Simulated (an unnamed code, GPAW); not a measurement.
**Accuracy in the optics of WS2 (model structure)**

Settings are changed, step by step, from a base run on WS2 (model structure). The structure is a model built here, which may or may not match a known phase. The cell is first relaxed with the unnamed code.

Method: DFT, PBE, plane-wave PAW (GPAW data sets), scalar-relativistic, RPA, optical limit, in GPAW 26.7.0.

## (1) Starting point

The cell holds 3 atoms: 1 W and 2 S. Cell: a = 3.234 Å, b = 3.234 Å, c = 30.036 Å, α = 90.0°, β = 90.0°, γ = 60.0°. All Mo replaced by W in a single layer of MoS2. Vacuum lies along c. The height across the vacuum is the one that the program set for its solve, not the one typed.

Coordinates:

```cif
data_structure
_symmetry_space_group_name_H-M 'P 1'
_symmetry_Int_Tables_number 1
_cell_length_a 3.2337
_cell_length_b 3.2337
_cell_length_c 30.0360
_cell_angle_alpha 90.000
_cell_angle_beta 90.000
_cell_angle_gamma 60.000
_cell_volume 272.01
loop_
_atom_site_label
_atom_site_type_symbol
_atom_site_fract_x
_atom_site_fract_y
_atom_site_fract_z
_atom_site_occupancy
W1 W 0.33333 0.33333 0.31724 1
S2 S 0.00000 0.00000 0.26534 1
S3 S 0.66667 0.66667 0.36915 1
```

## (2) Relaxation

Spectra hang on bond lengths, so the cell is first brought to its minimum.

This step: DFT, PBE, plane-wave PAW, default files, scalar-relativistic, relaxation (unnamed code).

File input.yaml:

```yaml
crystal:
  lattice:
    - [3.23372308, 0.0, 0.0]
    - [1.61686154, 2.80048634, 0.0]
    - [0.0, 0.0, 19.05749833]
  atoms:
    - { symbol: W, position: [0.33333333, 0.33333333, 0.5] }
    - { symbol: S, position: [0.0, 0.0, 0.41819555] }
    - { symbol: S, position: [0.66666667, 0.66666667, 0.58180445] }
  periodic: [true, true, false]
kpoints:
  mp_grid: { grid: [8, 8, 1] }
scf:
  occupations: { method: fermi_dirac, width: 0.05 }
hamiltonian:
  xc: pbe
output:
  forces: true
  stress: true
relax:
  f_tol: 0.02
  max_steps: 50
  cell: {}
```

The run is started by

```console
dft run input.yaml --threads 1 --pin off --max-ram 4096MiB --backend cpu --events-out ev --progress --plain --runs-dir out
```

Numbers of over 12 decimals in the logs are rounded to 6 here.

The program printed:

```text
[...]
F+E_penalty+E_count = -12190.53101185 eV   max|allowed force component| = 2.089e-3 eV/Å   (the final SCF, on the basis selected at the relaxed cell)
  cell:  # Å, volume = 268.4333 Å³
    - [3.212419, 0.0, 0]
    - [1.606209, 2.782036, 0]
    - [0, 0, 30.035953]
  atoms:
    - { symbol: W, position: [0.333333, 0.333333, 0.317245] }
    - { symbol: S, position: [-6.628850882801461e-19, 0, 0.264784] }
    - { symbol: S, position: [0.666667, 0.666667, 0.369706] }
[key lines of the parts left out:]
SCF converged after 5 iterations
Free energy (F): -12190.531012 eV
Fermi energy:    -4.840277 eV
P = ½ c Tr σ = -0.0093 N/m
```

It took 12 s on 1 thread of Arm Neoverse V2, shared host; peak memory 0.45 GiB.

With the open boundary the program solves in a cell lengthened to 30.0 Å along the normal; volumes below are of that cell.

Step by step:

```csv
step,energy less that of the first step (eV),largest force component (eV/Å),volume (Å³)
1,0.0000,0.0727,272.01
2,-0.0027,0.0232,268.98
3,-0.0028,0.0022,268.43
4*,-0.0027,0.0021,268.43
```

Relaxation steps marked * repeat the geometry before them on a plane-wave basis chosen anew for their cell, so energy and pressure can jump there.

The run keeps the 12 symmetry operations that it works with, so distortions that break them were not tested.

```csv
cell as run,before,after,change
a (Å),3.234,3.212,-0.7 %
b (Å),3.234,3.212,-0.7 %
```

The atoms that moved most (Å, along periodic axes as changes of fractional coordinates times the final cell, across vacuum about the mean position):

```csv
atom,dx,dy,dz,length
S3,0.000,0.000,0.017,0.017
S2,0.000,0.000,-0.017,0.017
```

Final coordinates:

```xyz
3
Lattice="3.2124 0.0000 0.0000 1.6062 2.7820 0.0000 0.0000 0.0000 30.0360" Properties=species:S:1:pos:R:3
W     1.6062    0.9273    9.5287
S     0.0000    0.0000    7.9530
S     3.2124    1.8547   11.1045
```

The relaxation ends with a largest force component of 0.0021 eV/Å.

## (3) Ground state

The self-consistent density comes first; it also tells whether there is a gap, which decides the occupations and the need for a Drude term.

This step: DFT, PBE, plane-wave PAW (GPAW data sets), scalar-relativistic, ground state (GPAW 26.7.0).

The cell differs from the one that the last finished run ended in (c 30.036 → 19.057 Å).

File gs.py:

```python
from ase import Atoms
from ase.dft.bandgap import bandgap
from gpaw import GPAW, PW, FermiDirac

atoms = Atoms(['W', 'S', 'S'],
              cell=[[3.21241886, 0.00000000, 0.00000000],
                    [1.60620943, 2.78203634, 0.00000000],
                    [0.00000000, 0.00000000, 19.05749833]],
              scaled_positions=[[0.33333333, 0.33333333, 0.50000000],
                                [1.00000000, 1.00000000, 0.41731815],
                                [0.66666667, 0.66666667, 0.58268185]],
              pbc=[True, True, False])
atoms.calc = GPAW(mode=PW(500), xc='PBE', kpts={'size': (8, 8, 1), 'gamma': True},
                  occupations=FermiDirac(0.05), maxiter=150, txt='gs.txt')
print('energy (eV)', atoms.get_potential_energy())
print('Fermi level (eV)', atoms.calc.get_fermi_level())
print('valence electrons', atoms.calc.get_number_of_electrons())
print('gap (eV)', bandgap(atoms.calc, output=None)[0])
print('direct gap (eV)', bandgap(atoms.calc, direct=True, output=None)[0])
atoms.calc.write('gs.gpw')
```

The run is started by

```console
OMP_NUM_THREADS=1 python gs.py
```

The program printed:

```text
__  _  _
 | _ |_)|_||  |
 |__||  | ||/\| - 26.7.0

Versions:
  Python: 3.12.14
  ASE:    3.29.0
  Numpy:  2.5.5
  Scipy:  1.18.1
  Libxc:  7.0.0

Input parameters:
  mode=PW(ecut=500.0),
  kpts=MonkhorstPack(size=(8, 8, 1), gamma=True),
  maxiter=150,
  occupations=Occupations(name='fermi-dirac', width=0.05, fixmagmom=False),
  xc=XC(name='PBE')

Diagonalizing LCAO Hamiltonian
Converting LCAO to pw mode

            S

[...]
|          0 |       -75.307 |     2.000 |
|        ... |               |           |
|          7 |        -4.681 |     2.000 |
|          8 |        -4.681 |     2.000 |
[...]
|         18 |         3.953 |     0.000 |
|         19 |         4.688 |     0.000 |

No gap
No difference between direct/indirect transitions
vacuum-level: 4.370  # V

--- standard output ---
energy (eV) -21.344102
Fermi level (eV) -0.476837
valence electrons 26.0
gap (eV) 0.0
direct gap (eV) 0.0
[key lines of the parts left out:]
Converged in 15 steps
Free energy:     -21.353156
dipole moment: (-16.992625, -9.810697, 0.000022)  # |e|*Ang
```

Read-outs, printed or worked out from the files:

| Item | Value |
| --- | --- |
| energy | -21.34 eV |
| Fermi energy | -0.4768 eV |
| electrons | 26 |

There are states at the Fermi level within the smearing, so the occupations stay smeared and the carriers get a Drude term.

## (4) Bands for the response

At the fixed density, many empty bands are solved on the mesh of the response, since the spectrum sums over them.

This step: DFT, PBE, plane-wave PAW (GPAW data sets), scalar-relativistic, bands at fixed density (GPAW 26.7.0).

File nscf.py:

```python
from ase.dft.bandgap import bandgap
from gpaw import GPAW, FermiDirac

calc = GPAW('gs.gpw').fixed_density(kpts={'size': (24, 24, 1), 'gamma': True}, nbands=52, convergence={'bands': 46},
                                    occupations=FermiDirac(0.05), txt='nscf.txt')
print('gap (eV)', bandgap(calc, output=None)[0])
print('direct gap (eV)', bandgap(calc, direct=True, output=None)[0])
print('top band over the Fermi level (eV)', min(calc.get_eigenvalues(kpt=k)[45] for k in range(len(calc.get_ibz_k_points()))) - calc.get_fermi_level())
calc.write('full.gpw', mode='all')
```

The run is started by

```console
OMP_NUM_THREADS=1 python nscf.py
```

The program printed:

```text
Diagonalizing LCAO Hamiltonian
Converting LCAO to pw mode
convergence criteria:
- Maximum integral of absolute [eigenst]ate change: 4e-08 eV^2 / valence electron
maximum number of iterations: 150

SCF iterations
|iter     |      energy | eigst |  dens |
|iter:   1||             | +3.44 |       |
|iter:   2||             | +2.03 |       |
|iter:   3||             | +1.06 |       |
[...]
|iter:  17||             | -7.07 |       |
|iter:  18||             | -7.23 |       |
|iter:  19||             | -7.41c|       |
SCF steps: 19
  __  _  _
 | _ |_)|_||  |
 |__||  | ||/\| - 26.7.0

Versions:
  Python: 3.12.14
  ASE:    3.29.0
  Numpy:  2.5.5
  Scipy:  1.18.1
  Libxc:  7.0.0

Input parameters:
  mode=PW(ecut=500.0),
  convergence={'bands': 46},
  gpts=array([ 18,  18, 100]),
  kpts=MonkhorstPack(size=(24, 24, 1), gamma=True),
  maxiter=150,
  nbands=52,
  occupations=Occupations(name='fermi-dirac', width=0.05, fixmagmom=False),
  parallel={},
  xc=XC(name='PBE')

--- standard output ---
gap (eV) 0.0
direct gap (eV) 0.0
top band over the Fermi level (eV) 17.462837
```

## (5) Dielectric function, RPA

Transitions between filled and empty bands, summed over the zone, give the optical response, so mesh, band count and broadening shape it.

The induced potential is part of this response.

This step: DFT, PBE, plane-wave PAW (GPAW data sets), scalar-relativistic, RPA, optical limit (GPAW 26.7.0).

File df.py:

```python
from gpaw.response.df import DielectricFunction

df = DielectricFunction('full.gpw', frequencies={'type': 'nonlinear', 'domega0': 0.03, 'omega2': 8},
                        ecut=50,
                        eta=0.1,
                        nbands=46,
                        truncation='2D',
                        rate=0.2,
                        txt='df.txt')
for direction in ['x', 'z']:
    df.get_polarizability(xc='RPA', direction=direction, filename=f'df_{direction}.csv')
```

The run is started by

```console
OMP_NUM_THREADS=1 python df.py
```

The program printed:

```text
Using integrator: PointIntegrator
NonLinearFrequencyDescriptor(from 0.000 to 98.221 eV, 539 points)
Nonperiodic BCs:  [False False  True]
Using integrator: PointIntegrator
NonLinearFrequencyDescriptor(from 0.000 to 98.221 eV, 539 points)
Nonperiodic BCs:  [False False  True]
Using integrator: PointIntegrator

Calculating chi0 body with:
    Ground state adapter containing:
    Number of spins: 1
    Number of kpoints: 576
    Number of irreducible kpoints: 61
    Number of completely occupied states: 12
    Number of partially occupied states: 15

[...]
Integral kind: spectral function wings

Calculating drude chi0 with:
    Number of frequency points:539
    Plasma frequency decay rate: 0.2 eV

    Ground state adapter containing:
    Number of spins: 1
    Number of kpoints: 576
    Number of irreducible kpoints: 61
    Number of completely occupied states: 12
    Number of partially occupied states: 15

Symmetries of q_c:
    Direct symmetries (Uq -> q): 6
    Indirect symmetries (TUq -> q): 6
In total 12 allowed symmetries.

61 groups of equivalent kpoints. 89.409722% reduction.

Integral kind: intraband
Plasma frequency:
[[2.34+0.j 0.  +0.j 0.  +0.j]
 [0.  +0.j 2.34+0.j 0.  -0.j]
 [0.  +0.j 0.  -0.j 0.02+0.j]]
```

Read-outs, printed or worked out from the files:

| Property | Result |
| --- | --- |
| strongest absorbance peak | 6.677 eV |
| peak absorbance | 17.23 % |

The absorbance of the free sheet, E ∥ x has structure finer than the step of the table below, so its rows give means over 0.5 eV, whole bins alone (the curve runs from 0.619 to 17.4 eV). Peaks (eV: height): 1.04: 11.2, 5.17: 16.0, 6.66: 17.2, 9.09: 12.3, 10.03: 10.9.

Table of absorbance of the free sheet, E ∥ x by photon energy; means over each step:

```csv
photon energy (eV),"absorbance of the free sheet, E ∥ x (%)"
1.0,9.64
1.5,5.84
2.0,4.03
2.5,4.44
3.0,4.70
3.5,5.67
4.0,5.50
4.5,8.14
5.0,13.3
5.5,13.6
6.0,13.2
6.5,15.8
7.0,15.1
7.5,11.4
8.0,8.00
8.5,9.59
9.0,11.5
9.5,10.0
10.0,10.5
10.5,9.59
11.0,9.61
11.5,9.25
12.0,7.42
12.5,6.71
13.0,7.51
13.5,7.11
14.0,6.65
14.5,6.67
15.0,6.86
15.5,7.05
16.0,6.66
16.5,5.33
17.0,4.34
```

## (6) Tetrahedron sum

Another way to do the sum over the zone.

Edit df.py of step 5 so:

```diff
@@ -7,5 +7,6 @@
                         truncation='2D',
+                        integrationmode='tetrahedron integration',
                         rate=0.2,
                         txt='df.txt')
-for direction in ['x', 'z']:
+for direction in ['x']:
     df.get_polarizability(xc='RPA', direction=direction, filename=f'df_{direction}.csv')
```

The run is started by

```console
OMP_NUM_THREADS=1 python df.py
```

The program printed:

```text
Using integrator: TetrahedronIntegrator
NonLinearFrequencyDescriptor(from 0.000 to 98.221 eV, 539 points)
Nonperiodic BCs:  [False False  True]
Using integrator: TetrahedronIntegrator
NonLinearFrequencyDescriptor(from 0.000 to 98.221 eV, 539 points)
Nonperiodic BCs:  [False False  True]
Using integrator: TetrahedronIntegrator

Calculating chi0 body with:
    Ground state adapter containing:
    Number of spins: 1
    Number of kpoints: 576
    Number of irreducible kpoints: 61
    Number of completely occupied states: 12
    Number of partially occupied states: 15

[...]
In total 12 allowed symmetries.

61 groups of equivalent kpoints. 89.409722% reduction.

Calculating drude chi0 with:
    Number of frequency points:539
    Plasma frequency decay rate: 0.2 eV

    Ground state adapter containing:
    Number of spins: 1
    Number of kpoints: 576
    Number of irreducible kpoints: 61
    Number of completely occupied states: 12
    Number of partially occupied states: 15

Symmetries of q_c:
    Direct symmetries (Uq -> q): 6
    Indirect symmetries (TUq -> q): 6
In total 12 allowed symmetries.

61 groups of equivalent kpoints. 89.409722% reduction.

Plasma frequency:
[[1.69+0.j 0.  +0.j 0.  +0.j]
 [0.  +0.j 1.69+0.j 0.  +0.j]
 [0.  -0.j 0.  -0.j 0.  +0.j]]
```

Read-outs, printed or worked out from the files:

- strongest absorbance peak: 6.709 eV
- peak absorbance: 17.05 %

The tetrahedron sum gives smoother curves; where it departs from the point sum, at least one of the two isn't converged on this mesh.

The absorbance of the free sheet has structure finer than the step of the table below, so its rows give means over 0.5 eV, whole bins alone (the curve runs from 0.619 to 17.4 eV). Peaks (eV: height): base run 1.04: 11.2, 5.17: 16.0, 6.66: 17.2, 9.09: 12.3, 10.03: 10.9; tetrahedron sum 1.11: 10.0, 5.22: 15.2, 6.71: 17.1, 9.09: 12.7, 11.18: 10.9, 15.73: 7.90.

The runs together. The absorbance of the free sheet by photon energy; means over each step:

```csv
photon energy (eV),base run (%),tetrahedron sum (%)
1.0,9.64,8.63
1.5,5.84,5.67
2.0,4.03,3.45
2.5,4.44,4.10
3.0,4.70,4.78
3.5,5.67,5.82
4.0,5.50,5.74
4.5,8.14,7.54
5.0,13.3,12.6
5.5,13.6,13.3
6.0,13.2,13.3
6.5,15.8,15.8
7.0,15.1,15.0
7.5,11.4,11.7
8.0,8.00,8.19
8.5,9.59,9.79
9.0,11.5,11.9
9.5,10.0,10.2
10.0,10.5,10.2
10.5,9.59,9.25
11.0,9.61,10.1
11.5,9.25,9.38
12.0,7.42,7.68
12.5,6.71,7.03
13.0,7.51,7.24
13.5,7.11,6.43
14.0,6.65,6.04
14.5,6.67,6.27
15.0,6.86,6.67
15.5,7.05,7.31
16.0,6.66,6.65
16.5,5.33,5.18
17.0,4.34,4.30
```

The strongest peak goes from 6.68 to 6.71 eV.

## (7) Broadening, 0.02 eV

The broadening is typed; it stands in for lifetimes and for the finite mesh, and it sets peak heights.

Edit df.py of step 6 so:

```diff
@@ -4,6 +4,5 @@
                         ecut=50,
-                        eta=0.1,
+                        eta=0.02,
                         nbands=46,
                         truncation='2D',
-                        integrationmode='tetrahedron integration',
                         rate=0.2,
```

The run is started by

```console
OMP_NUM_THREADS=1 python df.py
```

The program printed:

```text
Using integrator: PointIntegrator
NonLinearFrequencyDescriptor(from 0.000 to 98.221 eV, 539 points)
Nonperiodic BCs:  [False False  True]
Using integrator: PointIntegrator
NonLinearFrequencyDescriptor(from 0.000 to 98.221 eV, 539 points)
Nonperiodic BCs:  [False False  True]
Using integrator: PointIntegrator

Calculating chi0 body with:
    Ground state adapter containing:
    Number of spins: 1
    Number of kpoints: 576
    Number of irreducible kpoints: 61
    Number of completely occupied states: 12
    Number of partially occupied states: 15

[...]
Integral kind: spectral function wings

Calculating drude chi0 with:
    Number of frequency points:539
    Plasma frequency decay rate: 0.2 eV

    Ground state adapter containing:
    Number of spins: 1
    Number of kpoints: 576
    Number of irreducible kpoints: 61
    Number of completely occupied states: 12
    Number of partially occupied states: 15

Symmetries of q_c:
    Direct symmetries (Uq -> q): 6
    Indirect symmetries (TUq -> q): 6
In total 12 allowed symmetries.

61 groups of equivalent kpoints. 89.409722% reduction.

Integral kind: intraband
Plasma frequency:
[[2.34+0.j 0.  +0.j 0.  +0.j]
 [0.  +0.j 2.34+0.j 0.  -0.j]
 [0.  +0.j 0.  -0.j 0.02+0.j]]
```

The sum runs over mesh points 0.09 Å⁻¹ apart with no interpolation, so peaks are partly noise of the mesh, and the Drude plasma energy, a sum over the Fermi surface, isn't converged.

The absorbance of the free sheet has structure finer than the step of the table below, so its rows give means over 0.5 eV, whole bins alone (the curve runs from 0.619 to 17.4 eV). Peaks (eV: height): base run 1.04: 11.2, 5.17: 16.0, 6.66: 17.2, 9.09: 12.3, 10.03: 10.9; broadening, 0.02 eV 1.04: 14.4, 5.12: 19.9, 6.28: 17.8, 6.60: 20.8, 8.70: 13.3, 9.09: 15.2, 10.03: 12.0.

The runs together. Absorbance of the free sheet against photon energy; means over each step:

```csv
photon energy (eV),base run (%),"broadening, 0.02 eV (%)"
1.0,9.64,10.6
1.5,5.84,5.02
2.0,4.03,3.74
2.5,4.44,4.44
3.0,4.70,4.62
3.5,5.67,5.70
4.0,5.50,5.09
4.5,8.14,8.01
5.0,13.3,14.1
5.5,13.6,13.6
6.0,13.2,13.1
6.5,15.8,16.5
7.0,15.1,15.5
7.5,11.4,11.4
8.0,8.00,7.12
8.5,9.59,9.62
9.0,11.5,11.8
9.5,10.0,9.66
10.0,10.5,10.9
10.5,9.59,9.40
11.0,9.61,9.65
11.5,9.25,9.39
12.0,7.42,7.28
12.5,6.71,6.50
13.0,7.51,7.62
13.5,7.11,7.02
14.0,6.65,6.53
14.5,6.67,6.64
15.0,6.86,6.92
15.5,7.05,7.12
16.0,6.66,6.70
16.5,5.33,5.28
17.0,4.34,4.16
```

(Part 1 of 2 ends here.)

[Machine, clock and banner lines and Python warnings are left out of the logs.]

[Logs are printed without paths, hosts, clocks, repeated set-up lines and the standing remarks that a program may print on its own settings, such as how far it seeks lower states.]

[Hosts, paths, dates, database ids (printed as entryN), source tags and the programs' standing remarks are cut or masked in the printed files.]
